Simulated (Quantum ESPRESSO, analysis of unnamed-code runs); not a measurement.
# Vibrations at C_O in HfSiO4 (I4_1/amd) from displaced atoms (Quantum ESPRESSO), part 2 of 2

Aim: the highest vibrational modes at C_O in HfSiO4 (I4_1/amd), charge −1, from forces under small displacements. Model: a cell of 48 host atoms with 1 O taken out and 1 C put in.

Quantum ESPRESSO 7.5; Quantum ESPRESSO plane-wave DFT, LDA, GBRV 1.5 LDA potentials; relaxation and finite-displacement force constants of a defect supercell.

So far: Set-up; Relaxation.

## (2) Relaxation (continued)

Level of this step: Quantum ESPRESSO plane-wave DFT, LDA, GBRV 1.5 LDA potentials; relaxation of all atoms of a defect supercell at fixed charge in a uniform background (Quantum ESPRESSO).

Relaxation path:

| step | energy less that of the first step (eV) |
| --- | --- |
| 0 | 0.0000 |
| 1 | -0.6933 |
| 2 | -0.9699 |
| 3 | -1.0719 |
| 4 | -1.1245 |
| 5 | -1.1467 |
| 6 | -1.1572 |
| 7 | -1.1657 |
| 8 | -1.1717 |
| 9 | -1.1753 |
| 10 | -1.1776 |
| 11 | -1.1793 |
| 12 | -1.1801 |
| 13 | -1.1805 |
| 14 | -1.1807 |
| 15 | -1.1809 |
| 16 | -1.1810 |
| 17 | -1.1811 |
| 18 | -1.1811 |

The atoms that moved most (Å):

| atom | dx | dy | dz | length |
| --- | --- | --- | --- | --- |
| O44 | -0.126 | 0.005 | 0.069 | 0.143 |
| O28 | -0.107 | -0.042 | 0.062 | 0.130 |
| O19 | 0.102 | -0.047 | 0.040 | 0.119 |
| O37 | -0.112 | -0.023 | 0.034 | 0.119 |
| O34 | 0.015 | -0.002 | -0.110 | 0.112 |
| O32 | 0.100 | 0.009 | 0.013 | 0.102 |
| O31 | -0.072 | -0.018 | 0.002 | 0.074 |
| O26 | 0.065 | -0.016 | 0.016 | 0.068 |

First to last step the energy falls by 1.181 eV; the largest move, 0.14 Å, is that of O44.

## (3) Displaced atoms

Forces at +u and −u give one row of force constants by a central difference; the threshold is tighter, since small differences of forces are read.

3 atoms, the light atom and those nearest to it (Hf3, Si12 and C23) are moved by ±0.015 Å along x, y and z, one at a time: 18 runs. The first:

pw.in reads:

```
&CONTROL
  calculation = 'scf'
  prefix = 'pwscf'
  outdir = './tmp'
  pseudo_dir = './pseudo'
  tprnfor = .true.
  disk_io = 'low'
/
&SYSTEM
  ibrav = 0
  nat = 48
  ntyp = 4
  ecutwfc = 45
  ecutrho = 360
  nbnd = 168
  occupations = 'smearing'
  smearing = 'fd'
  degauss = 0.00073499
  nspin = 2
  starting_magnetization(1) = 0.0417
  starting_magnetization(2) = 0.125
  starting_magnetization(3) = 0.0833
  starting_magnetization(4) = 0.125
  tot_magnetization = 1
  tot_charge = -1
  nosym = .true.
/
&ELECTRONS
  conv_thr = 1d-09
  electron_maxstep = 100
  mixing_beta = 0.3
  startingpot = 'file'
  startingwfc = 'file'
/
ATOMIC_SPECIES
Hf   178.4900 hf_lda_v1.uspp.F.UPF
Si    28.0850 si_lda_v1.uspp.F.UPF
O     15.9990 o_lda_v1.2.uspp.F.UPF
C     12.0110 c_lda_v1.2.uspp.F.UPF
CELL_PARAMETERS angstrom
   0.0000000000    6.5161385282    5.9157635993
   6.5161385282    0.0000000000    5.9157635993
   6.5161385282    6.5161385282    0.0000000000
ATOMIC_POSITIONS angstrom
Hf    -0.0064329334    0.0000558033   -0.0315816975
Hf     3.2480322220    3.2506915769    2.9658123882
Hf     6.5595606469    6.5160144279    5.8710305623
[... 3 atom lines left out ...]
Hf     3.2860178229    6.5161611399    4.4694167594
[... 4 atom lines left out ...]
Si     3.1952951891    6.5157742718    7.4333883881
[... 10 atom lines left out ...]
C      4.5123838296    6.5127497649    6.3262356275
[... 4 atom lines left out ...]
O      1.9613040702    6.5192690167    6.3646472320
[... 5 atom lines left out ...]
O      5.3104240588    6.5145805405    3.9491886623
[... 13 atom lines left out ...]
O      4.4633296269    9.7334595867    6.9980117032
K_POINTS gamma
```

Run with:

```sh
> OMP_NUM_THREADS=1 mpirun -n 4 pw.x -in pw.in > pw.out
```

The program printed:

```text
[shortened: banners, details of potentials and solvers, and blank lines are left out]
[banner, memory and clock lines left out]
     gamma-point specific algorithms are used
     one sub-group per band group will be used
     bravais-lattice index     =            0
     lattice parameter (alat)  =      16.6313  a.u.
     unit-cell volume          =    3390.1431 (a.u.)^3
     number of atoms/cell      =           48
     number of atomic types    =            4
     number of electrons       =       319.00 (up: 160.00, down: 159.00)
     number of Kohn-Sham states=          168
     kinetic-energy cutoff     =      45.0000  Ry
     charge density cutoff     =     360.0000  Ry
     scf convergence threshold =      1.0E-09
     mixing beta               =       0.3000
     number of iterations used =            8  plain     mixing
     Exchange-correlation= SLA  PZ   NOGX NOGC
                           (   1   1   0   0   0   0   0)
     crystal axes: (cart. coord. in units of alat)
[...]
total energy              =   -2363.87141968 Ry
     estimated scf accuracy    <       0.05001212 Ry
     total magnetization       =     1.00 Bohr mag/cell
[...]
iteration # 11     ecut=    45.00 Ry     beta= 0.30
[...]
k = 0.0000 0.0000 0.0000 (  8652 PWs)   bands (ev):
   -51.9010 -51.9005 -51.8761 -51.8757 -51.7968 -51.6784 -51.1926 -51.0304
[...]
k = 0.0000 0.0000 0.0000 (  8652 PWs)   bands (ev):
   -51.9010 -51.9005 -51.8741 -51.8736 -51.7955 -51.6781 -51.1895 -51.0208
[...]
the spin up/dw Fermi energies are    10.5899   10.8507 ev
!    total energy              =   -2363.87445095 Ry
     estimated scf accuracy    <          3.7E-10 Ry
[...]
total magnetization       =     1.00 Bohr mag/cell
     absolute magnetization    =     1.06 Bohr mag/cell
     convergence has been achieved in  11 iterations
     Forces acting on atoms (cartesian axes, Ry/au):
     atom    1 type  1   force =     0.00069964    0.00003445   -0.00026732
[...]
Total force =     0.019960     Total SCF correction =     0.000053
```

Force on C23 when it is itself moved (eV/Å):

| move | Fx | Fy | Fz |
| --- | --- | --- | --- |
| −x | 0.6087 | 0.0027 | -0.2353 |
| +x | -0.6045 | 0.0034 | 0.2209 |
| −y | 0.0010 | 0.0746 | -0.0029 |
| +y | 0.0018 | -0.0684 | -0.0033 |
| −z | -0.2187 | 0.0033 | 0.3460 |
| +z | 0.2372 | 0.0029 | -0.3528 |

## (4) The modes

The force constants among the moved atoms are symmetrised, corrected on the diagonal by the sum over all atoms, weighted by the masses and diagonalised.

Frequencies (cm⁻¹): 179, 183, 188, 322, 500, 571, 577, 689, 1132.

The highest, neighbours within 1.3 cm⁻¹ together:

| mode (cm⁻¹) | modes | mostly on | share |
| --- | --- | --- | --- |
| 1132 | 1 | C23 | 0.83 |
| 689 | 1 | Si12 | 0.87 |
| 577 | 1 | C23 | 0.70 |
| 571 | 1 | Si12 | 0.98 |
| 500 | 1 | Si12 | 0.65 |
| 322 | 1 | C23 | 0.98 |
| 188 | 1 | Hf3 | 1.00 |
| 183 | 1 | Hf3 | 1.00 |

With one mass changed (modes that lie mostly on that atom and can be followed):

| atom | new mass (u) | mode (cm⁻¹) | with the new mass (cm⁻¹) | old over new |
| --- | --- | --- | --- | --- |
| C23 | 13.003 | 1132 | 1096 | 1.033 |
| C23 | 13.003 | 577 | 562 | 1.027 |
| C23 | 13.003 | 322 | 310 | 1.040 |

## (5) Results

| Property | Result |
| --- | --- |
| atoms displaced | 3 |
| highest modes | 1132, 689, 577, 571 cm⁻¹ |
| highest mode lies on | C23, share 0.83 |

The highest mode lies at 1132 cm⁻¹, with a share of 0.83 on C23. In the relaxed cell the nearest neighbours of C23 are Si12 at 1.72 Å, Hf3 at 2.08 Å and Hf7 at 2.23 Å. A mass of 13.00 u on C23 moves the 1132 cm⁻¹ mode to 1096 cm⁻¹, a ratio of 1.033 against 1.040 for the atom alone on a fixed wall. The host's spectrum isn't part of this session; modes inside it are discrete here only because the other atoms are held. Limits: harmonic modes at zero temperature, one cell at the zone centre, and LDA's own bond lengths, which move frequencies by a few per cent; hydrogen in a bridge or a short hydrogen bond is strongly anharmonic, and modes on the outer displaced atoms depend on the cut.

[Logs are printed without paths, hosts, clocks, repeated set-up lines and the standing remarks that a program may print on its own settings, such as how far it seeks lower states.]

[Hosts, paths, dates, database ids (printed as entryN), source tags and the programs' standing remarks are cut or masked in the printed files.]
